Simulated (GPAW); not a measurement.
Computed results, one entry a study.

```json
{"subject": "How the form of the self-energy moves the gap of RbCl (Pm-3m)", "lattice_ang": [[3.936, 0.0, 0.0], [0.0, 3.936, 0.0], [0.0, 0.0, 3.936]], "atoms": [["Rb", 0.0, 0.0, 0.0], ["Cl", 0.5, 0.5, 0.5]], "method": "DFT, LDA, plane waves, PAW (and 3 further levels or steps)", "program": "GPAW 26.7.0", "settings_of_one_run": "cutoff 450 eV, GPAW PAW setups 1.2.1 data release, 4×4×4 k-mesh, nbands 401", "cost": "6 runs, 11 min in all on 4 MPI ranks of Arm Neoverse V1, shared host (the runs of this entry)", "notes": "The cell and positions are those that the Materials Project relaxed with its own functionals (PBE, PBE+U or r2SCAN), kept fixed. This is not the form that RbCl usually takes at ambient conditions. Limits: no spin-orbit coupling. Bands and cutoff are finite, so the gap is not at the basis limit. The miss can reach some tenths of an eV and take either sign; the mesh is an error of its own. The program warns of a poor linear fit in the extrapolation of some level, so the extrapolated values are rough. The 4×4×4 mesh is coarse for this cell, which bears on the long-range parts of exchange and screening.", "results": {"g0w0_godby_needs_plasmon_pole": "7.340 eV", "one_shot_hse06": "6.336 eV", "g0w0_extrapolated_in_the_cutoff": "7.577 eV", "one_shot_pbe0": "7.118 eV", "g0w0_full_frequency_hilbert_transform": "7.370 eV", "known_limits": "not at the basis limit; no spin-orbit coupling; coarse k mesh"}}
```

[Paths, hosts, dates, memory and timing lines, banners, echoed tables and standing remarks are left out of the program output.]

[Logs are printed without paths, hosts, clocks, repeated set-up lines and the standing remarks that a program may print on its own settings, such as how far it seeks lower states.]

[Runs of the session that timed out or met a known fault of the program may be left out.]

[Hosts, paths, dates, database ids (printed as entryN), source tags and the programs' standing remarks are cut or masked in the printed files.]
